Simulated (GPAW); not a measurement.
**Be2C: what the settings do to the optical spectrum**

Aim: to see which settings the spectrum of Be2C depends on, and what each costs. The cell comes from an older database entry, whose edges can differ from later determinations, mostly by under a per cent.

Program: GPAW 26.7.0. Level of theory: DFT, PBE, plane-wave PAW (GPAW data sets), scalar-relativistic, RPA, optical limit. Results are calculated unless marked as measured.

The database entry behind the starting cell differs from later determinations by our own check (0.1 to 0.3 % short, probably kX units), so it need not match the best structure at ambient conditions.

## Step 1: Starting point

It takes space group Fm-3m (No. 225, cubic). The conventional cell has a = 4.330 Å, b = 4.330 Å, c = 4.330 Å, α = 90.00°, β = 90.00°, γ = 90.00°. Nearest to C lie 8 Be at 1.87 Å. Nearest to Be lie 4 C at 1.87 Å. Farther neighbours are not listed.

## Step 2: Ground state

First the ground state: is it a metal or has it a gap?

This step: DFT, PBE, plane-wave PAW (GPAW data sets), scalar-relativistic, ground state (GPAW 26.7.0).

Contents of gs.py:

```python
from ase import Atoms
from ase.dft.bandgap import bandgap
from gpaw import GPAW, PW, FermiDirac

atoms = Atoms(['C', 'Be', 'Be'],
              cell=[[0.000000000000, 2.165000000000, 2.165000000000],
                    [2.165000000000, 0.000000000000, 2.165000000000],
                    [2.165000000000, 2.165000000000, 0.000000000000]],
              scaled_positions=[[0.000000000000, 0.000000000000, 0.000000000000],
                                [0.750000000000, 0.750000000000, 0.750000000000],
                                [0.250000000000, 0.250000000000, 0.250000000000]],
              pbc=[True, True, True])
atoms.calc = GPAW(mode=PW(500), xc='PBE', kpts={'size': (9, 9, 9), 'gamma': True},
                  occupations=FermiDirac(0.05), maxiter=150, txt='gs.txt')
print('energy (eV)', atoms.get_potential_energy())
print('Fermi level (eV)', atoms.calc.get_fermi_level())
print('valence electrons', atoms.calc.get_number_of_electrons())
print('gap (eV)', bandgap(atoms.calc, output=None)[0])
print('direct gap (eV)', bandgap(atoms.calc, direct=True, output=None)[0])
atoms.calc.write('gs.gpw')
```

The run is started by

```sh
$ OMP_NUM_THREADS=1 python gs.py
```

Numbers of over 12 decimals in the logs are rounded to 6 here.

Log:

```text
__  _  _
 | _ |_)|_||  |
 |__||  | ||/\| - 26.7.0

Versions:
  Python: 3.12.14
  ASE:    3.29.0
  Numpy:  2.5.5
  Scipy:  1.18.1
  Libxc:  7.0.0

Input parameters:
  mode=PW(ecut=500.0),
  kpts=MonkhorstPack(size=(9, 9, 9), gamma=True),
  maxiter=150,
  occupations=Occupations(name='fermi-dirac', width=0.05, fixmagmom=False),
  xc=XC(name='PBE')

Diagonalizing LCAO Hamiltonian
Converting LCAO to pw mode

[...]
|          7 |        15.478 |     0.000 |
|          8 |        21.954 |     0.000 |

Gap: 1.305 eV
Transition (v -> c):
  (s=0, k=0, n=3, [0.00, 0.00, 0.00]) -> (s=0, k=30, n=4, [0.44, 0.44, 0.00])
Direct/indirect transitions are different
Direct gap: 4.109 eV
Transition at: (s=0, k=0, n=3, [0.00, 0.00, 0.00])

--- standard output ---
energy (eV) -17.243101
Fermi level (eV) 9.397582
valence electrons 8.0
gap (eV) 1.304734
direct gap (eV) 4.109404
[key lines of the parts left out:]
Converged in 8 steps
Free energy:     -17.243101
dipole moment: (-8.564413, -8.564413, -8.564413)  # |e|*Ang
```

It took 3.4 s on 1 thread of Arm Neoverse V2, shared host; peak memory 0.12 GiB.

Numbers from this step:

| Item | Value |
| --- | --- |
| energy | -17.24 eV |
| Fermi energy | 9.398 eV |
| gap on the k-mesh | 1.305 eV |
| direct gap on the mesh | 4.109 eV |
| electrons | 8 |

There is a gap, 1.30 eV on this mesh (points off the mesh can give less), so no carriers' term is needed.

## Step 3: Bands for the response

The response needs many more empty bands than the density does.

This step: DFT, PBE, plane-wave PAW (GPAW data sets), scalar-relativistic, bands at fixed density (GPAW 26.7.0).

Contents of nscf.py:

```python
from ase.dft.bandgap import bandgap
from gpaw import GPAW, FermiDirac

calc = GPAW('gs.gpw').fixed_density(kpts={'size': (17, 17, 17), 'gamma': True}, nbands=28, convergence={'bands': 22},
                                    occupations=FermiDirac(0.001), txt='nscf.txt')
print('gap (eV)', bandgap(calc, output=None)[0])
print('direct gap (eV)', bandgap(calc, direct=True, output=None)[0])
print('top band over the Fermi level (eV)', min(calc.get_eigenvalues(kpt=k)[21] for k in range(len(calc.get_ibz_k_points()))) - calc.get_fermi_level())
calc.write('full.gpw', mode='all')
```

The run is started by

```sh
$ OMP_NUM_THREADS=1 python nscf.py
```

Log:

```text
Diagonalizing LCAO Hamiltonian
Converting LCAO to pw mode
convergence criteria:
- Maximum integral of absolute [eigenst]ate change: 4e-08 eV^2 / valence electron
maximum number of iterations: 150

SCF iterations
|iter     |      energy | eigst |  dens |
|iter:   1||             | +3.04 |       |
|iter:   2||             | +1.39 |       |
|iter:   3||             | -0.75 |       |
|iter:   4||             | -2.26 |       |
|iter:   5||             | -3.86 |       |
|iter:   6||             | -5.10 |       |
|iter:   7||             | -6.54 |       |
|iter:   8||             | -7.41c|       |
SCF steps: 8
  __  _  _
 | _ |_)|_||  |
 |__||  | ||/\| - 26.7.0

Versions:
  Python: 3.12.14
  ASE:    3.29.0
  Numpy:  2.5.5
  Scipy:  1.18.1
  Libxc:  7.0.0

Input parameters:
  mode=PW(ecut=500.0),
  convergence={'bands': 22},
  gpts=array([16, 16, 16]),
  kpts=MonkhorstPack(size=(17, 17, 17), gamma=True),
  maxiter=150,
  nbands=28,
  occupations=Occupations(name='fermi-dirac', width=0.001, fixmagmom=False),
  parallel={},
  xc=XC(name='PBE')

--- standard output ---
gap (eV) 1.201556
direct gap (eV) 4.109404
top band over the Fermi level (eV) 36.977075
```

Wall time 27 s (1 thread); peak memory 0.18 GiB.

This step gave:

| Item | Value |
| --- | --- |
| gap on the k-mesh | 1.202 eV |

## Step 4: Dielectric function, RPA

Local fields let the induced charge screen the field inside the cell, which as a rule lowers ε, most along directions where the density is uneven.

This step: DFT, PBE, plane-wave PAW (GPAW data sets), scalar-relativistic, RPA, optical limit (GPAW 26.7.0).

Contents of df.py:

```python
from gpaw.response.df import DielectricFunction

df = DielectricFunction('full.gpw', frequencies={'type': 'nonlinear', 'domega0': 0.03, 'omega2': 8},
                        ecut=50,
                        eta=0.15,
                        nbands=22,
                        txt='df.txt')
for direction in ['x']:
    df.get_dielectric_function(xc='RPA', direction=direction, filename=f'df_{direction}.csv')
```

The run is started by

```sh
$ OMP_NUM_THREADS=1 python df.py
```

Log:

```text
Using integrator: PointIntegrator
NonLinearFrequencyDescriptor(from 0.000 to 63.145 eV, 494 points)
Nonperiodic BCs:  [False False False]
Using integrator: PointIntegrator
NonLinearFrequencyDescriptor(from 0.000 to 63.145 eV, 494 points)
Nonperiodic BCs:  [False False False]

Calculating chi0 body with:
    Ground state adapter containing:
    Number of spins: 1
    Number of kpoints: 4913
    Number of irreducible kpoints: 165
    Number of completely occupied states: 4
    Number of partially occupied states: 4

    Linear response parametrization:
    q_c: [0.0, 0.0, 0.0]
[...]
Calculating chi0 optical extensions with:
    Ground state adapter containing:
    Number of spins: 1
    Number of kpoints: 4913
    Number of irreducible kpoints: 165
    Number of completely occupied states: 4
    Number of partially occupied states: 4

    Linear response parametrization:
    Number of frequency points: 494
    Planewave cutoff: 50.0
    Number of bands: 22
    Number of planewaves: 15
    Broadening (eta): 0.15
Integrating chi0 head and wings.

Symmetries of q_c:
    Direct symmetries (Uq -> q): 48
    Indirect symmetries (TUq -> q): 0
In total 48 allowed symmetries.

165 groups of equivalent kpoints. 96.641563% reduction.

Integral kind: spectral function wings
```

The job ended after 4.3 s (1 thread; peak memory 0.18 GiB).

This step gave:

```
electronic dielectric constant ε∞, mean over x, y and z (by symmetry where fewer were run) : 6.646
main peak of Im epsilon, first axis                                                        : 7.412 eV
```

Values under the direct gap are tails of Lorentzian lines. The Im ε, E ∥ x by photon energy; read off at these points:

| photon energy (eV) | Im ε, E ∥ x |
| --- | --- |
| 0.00 | 0 |
| 0.50 | 0.0150 |
| 1.00 | 0.0311 |
| 1.50 | 0.0495 |
| 2.00 | 0.0721 |
| 2.50 | 0.102 |
| 3.00 | 0.148 |
| 3.50 | 0.233 |
| 4.00 | 0.568 |
| 4.50 | 1.78 |
| 5.00 | 2.81 |
| 5.50 | 3.61 |
| 6.00 | 5.43 |
| 6.50 | 8.64 |
| 7.00 | 16.3 |
| 7.44 | 22.1 |
| 7.50 | 21.5 |
| 8.00 | 15.9 |
| 8.50 | 9.04 |
| 9.00 | 10.5 |
| 9.50 | 6.60 |
| 10.00 | 5.87 |
| 10.50 | 5.27 |
| 11.00 | 4.49 |
| 11.50 | 4.06 |
| 12.00 | 2.92 |
| 12.50 | 2.27 |
| 13.00 | 2.39 |
| 13.50 | 2.15 |

The Im ε, E ∥ x has its highest peak at 7.44 eV. 

## Step 5: Scissors of 0.4 eV

The gap is opened by hand; the transitions move up and the static response falls.

Edit df.py of step 4 so:

```diff
@@ -6,2 +6,3 @@
                         nbands=22,
+                        eshift=0.4,
                         txt='df.txt')
```

The run is started by

```sh
$ OMP_NUM_THREADS=1 python df.py
```

Log:

```text
Using integrator: PointIntegrator
NonLinearFrequencyDescriptor(from 0.000 to 63.145 eV, 494 points)
Nonperiodic BCs:  [False False False]
Using integrator: PointIntegrator
NonLinearFrequencyDescriptor(from 0.000 to 63.145 eV, 494 points)
Nonperiodic BCs:  [False False False]

Calculating chi0 body with:
    Ground state adapter containing:
    Number of spins: 1
    Number of kpoints: 4913
    Number of irreducible kpoints: 165
    Number of completely occupied states: 4
    Number of partially occupied states: 4

    Linear response parametrization:
    q_c: [0.0, 0.0, 0.0]
[...]
Calculating chi0 optical extensions with:
    Ground state adapter containing:
    Number of spins: 1
    Number of kpoints: 4913
    Number of irreducible kpoints: 165
    Number of completely occupied states: 4
    Number of partially occupied states: 4

    Linear response parametrization:
    Number of frequency points: 494
    Planewave cutoff: 50.0
    Number of bands: 22
    Number of planewaves: 15
    Broadening (eta): 0.15
Integrating chi0 head and wings.

Symmetries of q_c:
    Direct symmetries (Uq -> q): 48
    Indirect symmetries (TUq -> q): 0
In total 48 allowed symmetries.

165 groups of equivalent kpoints. 96.641563% reduction.

Integral kind: spectral function wings
```

Run time: 4.2 s. Hardware: 1 thread; peak memory 0.18 GiB.

Numbers from this step:

* electronic dielectric constant ε∞, mean over x, y and z (by symmetry where fewer were run): 6.378
* main peak of Im epsilon, first axis: 7.812 eV

The runs together. The Im ε by photon energy; read off at these points:

| photon energy (eV) | base run | scissors of 0.4 eV |
| --- | --- | --- |
| 0.00 | 0 | 0 |
| 0.50 | 0.0150 | 0.0127 |
| 1.00 | 0.0311 | 0.0261 |
| 1.50 | 0.0495 | 0.0412 |
| 2.00 | 0.0721 | 0.0593 |
| 2.50 | 0.102 | 0.0823 |
| 3.00 | 0.148 | 0.114 |
| 3.50 | 0.233 | 0.164 |
| 4.00 | 0.568 | 0.265 |
| 4.50 | 1.78 | 0.751 |
| 5.00 | 2.81 | 1.84 |
| 5.50 | 3.61 | 2.71 |
| 6.00 | 5.43 | 3.67 |
| 6.50 | 8.64 | 5.78 |
| 7.00 | 16.3 | 10.0 |
| 7.44 | 22.1 | 16.8 |
| 7.50 | 21.5 | 17.5 |
| 7.79 | 20.7 | 22.2 |
| 8.00 | 15.9 | 20.4 |
| 8.50 | 9.04 | 13.1 |
| 9.00 | 10.5 | 9.12 |
| 9.50 | 6.60 | 10.3 |
| 10.00 | 5.87 | 6.27 |
| 10.50 | 5.27 | 5.79 |
| 11.00 | 4.49 | 5.12 |
| 11.50 | 4.06 | 4.37 |
| 12.00 | 2.92 | 3.93 |
| 12.50 | 2.27 | 2.86 |
| 13.00 | 2.39 | 2.17 |
| 13.50 | 2.15 | 2.32 |

ε∞ goes from 6.65 to 6.38 and the main peak goes from 7.41 to 7.81 eV, at about the same cost with the bands' step included (this step alone took 4.2 s, against 4.3 s).

## Step 6: Scissors of 0.8 eV

Edit df.py of step 5 so:

```diff
@@ -6,3 +6,3 @@
                         nbands=22,
-                        eshift=0.4,
+                        eshift=0.8,
                         txt='df.txt')
```

The run is started by

```sh
$ OMP_NUM_THREADS=1 python df.py
```

Log:

```text
Using integrator: PointIntegrator
NonLinearFrequencyDescriptor(from 0.000 to 63.145 eV, 494 points)
Nonperiodic BCs:  [False False False]
Using integrator: PointIntegrator
NonLinearFrequencyDescriptor(from 0.000 to 63.145 eV, 494 points)
Nonperiodic BCs:  [False False False]

Calculating chi0 body with:
    Ground state adapter containing:
    Number of spins: 1
    Number of kpoints: 4913
    Number of irreducible kpoints: 165
    Number of completely occupied states: 4
    Number of partially occupied states: 4

    Linear response parametrization:
    q_c: [0.0, 0.0, 0.0]
[...]
Calculating chi0 optical extensions with:
    Ground state adapter containing:
    Number of spins: 1
    Number of kpoints: 4913
    Number of irreducible kpoints: 165
    Number of completely occupied states: 4
    Number of partially occupied states: 4

    Linear response parametrization:
    Number of frequency points: 494
    Planewave cutoff: 50.0
    Number of bands: 22
    Number of planewaves: 15
    Broadening (eta): 0.15
Integrating chi0 head and wings.

Symmetries of q_c:
    Direct symmetries (Uq -> q): 48
    Indirect symmetries (TUq -> q): 0
In total 48 allowed symmetries.

165 groups of equivalent kpoints. 96.641563% reduction.

Integral kind: spectral function wings
```

Wall time 4.3 s (1 thread); peak memory 0.18 GiB.

Read-outs, printed or worked out from the files:

```
electronic dielectric constant ε∞, mean over x, y and z (by symmetry where fewer were run) : 6.137
main peak of Im epsilon, first axis                                                        : 8.211 eV
```

The runs together. The Im ε by photon energy; read off at these points:

| photon energy (eV) | base run | scissors of 0.8 eV |
| --- | --- | --- |
| 0.00 | 0 | 0 |
| 0.50 | 0.0150 | 0.0108 |
| 1.00 | 0.0311 | 0.0222 |
| 1.50 | 0.0495 | 0.0349 |
| 2.00 | 0.0721 | 0.0496 |
| 2.50 | 0.102 | 0.0677 |
| 3.00 | 0.148 | 0.0916 |
| 3.50 | 0.233 | 0.126 |
| 4.00 | 0.568 | 0.181 |
| 4.50 | 1.78 | 0.306 |
| 5.00 | 2.81 | 0.951 |
| 5.50 | 3.61 | 1.97 |
| 6.00 | 5.43 | 2.55 |
| 6.50 | 8.64 | 3.52 |
| 7.00 | 16.3 | 6.11 |
| 7.44 | 22.1 | 10.4 |
| 7.50 | 21.5 | 10.8 |
| 8.00 | 15.9 | 19.0 |
| 8.21 | 11.2 | 22.3 |
| 8.50 | 9.04 | 20.4 |
| 9.00 | 10.5 | 11.4 |
| 9.50 | 6.60 | 9.49 |
| 10.00 | 5.87 | 9.47 |
| 10.50 | 5.27 | 5.95 |
| 11.00 | 4.49 | 5.52 |
| 11.50 | 4.06 | 4.97 |
| 12.00 | 2.92 | 4.31 |
| 12.50 | 2.27 | 3.66 |
| 13.00 | 2.39 | 2.82 |
| 13.50 | 2.15 | 2.11 |

ε∞ goes from 6.65 to 6.14 and the main peak goes from 7.41 to 8.21 eV, at about the same cost with the bands' step included (this step alone took 4.3 s, against 4.3 s).

## Step 7: Scissors of 1.2 eV

Edit df.py of step 6 so:

```diff
@@ -6,3 +6,3 @@
                         nbands=22,
-                        eshift=0.8,
+                        eshift=1.2,
                         txt='df.txt')
```

The run is started by

```sh
$ OMP_NUM_THREADS=1 python df.py
```

Log:

```text
Using integrator: PointIntegrator
NonLinearFrequencyDescriptor(from 0.000 to 63.145 eV, 494 points)
Nonperiodic BCs:  [False False False]
Using integrator: PointIntegrator
NonLinearFrequencyDescriptor(from 0.000 to 63.145 eV, 494 points)
Nonperiodic BCs:  [False False False]

Calculating chi0 body with:
    Ground state adapter containing:
    Number of spins: 1
    Number of kpoints: 4913
    Number of irreducible kpoints: 165
    Number of completely occupied states: 4
    Number of partially occupied states: 4

    Linear response parametrization:
    q_c: [0.0, 0.0, 0.0]
[...]
Calculating chi0 optical extensions with:
    Ground state adapter containing:
    Number of spins: 1
    Number of kpoints: 4913
    Number of irreducible kpoints: 165
    Number of completely occupied states: 4
    Number of partially occupied states: 4

    Linear response parametrization:
    Number of frequency points: 494
    Planewave cutoff: 50.0
    Number of bands: 22
    Number of planewaves: 15
    Broadening (eta): 0.15
Integrating chi0 head and wings.

Symmetries of q_c:
    Direct symmetries (Uq -> q): 48
    Indirect symmetries (TUq -> q): 0
In total 48 allowed symmetries.

165 groups of equivalent kpoints. 96.641563% reduction.

Integral kind: spectral function wings
```

Elapsed: 4.3 s, on 1 thread; peak memory 0.18 GiB.

This step gave:

* electronic dielectric constant ε∞, mean over x, y and z (by symmetry where fewer were run): 5.915
* main peak of Im epsilon, first axis: 8.615 eV

The runs together. Table of Im ε by photon energy; read off at these points:

| photon energy (eV) | base run | scissors of 1.2 eV |
| --- | --- | --- |
| 0.00 | 0 | 0 |
| 0.50 | 0.0150 | 0.00933 |
| 1.00 | 0.0311 | 0.0191 |
| 1.50 | 0.0495 | 0.0298 |
| 2.00 | 0.0721 | 0.0420 |
| 2.50 | 0.102 | 0.0567 |
| 3.00 | 0.148 | 0.0753 |
| 3.50 | 0.233 | 0.100 |
| 4.00 | 0.568 | 0.137 |
| 4.50 | 1.78 | 0.200 |
| 5.00 | 2.81 | 0.361 |
| 5.50 | 3.61 | 1.31 |
| 6.00 | 5.43 | 2.29 |
| 6.50 | 8.64 | 2.63 |
| 7.00 | 16.3 | 3.94 |
| 7.44 | 22.1 | 6.21 |
| 7.50 | 21.5 | 6.42 |
| 8.00 | 15.9 | 12.2 |
| 8.50 | 9.04 | 21.0 |
| 8.64 | 9.20 | 22.2 |
| 9.00 | 10.5 | 20.6 |
| 9.50 | 6.60 | 10.5 |
| 10.00 | 5.87 | 10.0 |
| 10.50 | 5.27 | 8.23 |
| 11.00 | 4.49 | 5.72 |
| 11.50 | 4.06 | 5.25 |
| 12.00 | 2.92 | 4.87 |
| 12.50 | 2.27 | 4.20 |
| 13.00 | 2.39 | 3.40 |
| 13.50 | 2.15 | 2.64 |

ε∞ goes from 6.65 to 5.92 and the main peak goes from 7.41 to 8.61 eV, at about the same cost with the bands' step included (this step alone took 4.3 s, against 4.3 s).

(Continued in part 2 of 2.)

[Machine, clock and banner lines and Python warnings are left out of the logs.]

[Logs are printed without paths, hosts, clocks, repeated set-up lines and the standing remarks that a program may print on its own settings, such as how far it seeks lower states.]

[Hosts, paths, dates, database ids (printed as entryN), source tags and the programs' standing remarks are cut or masked in the printed files.]
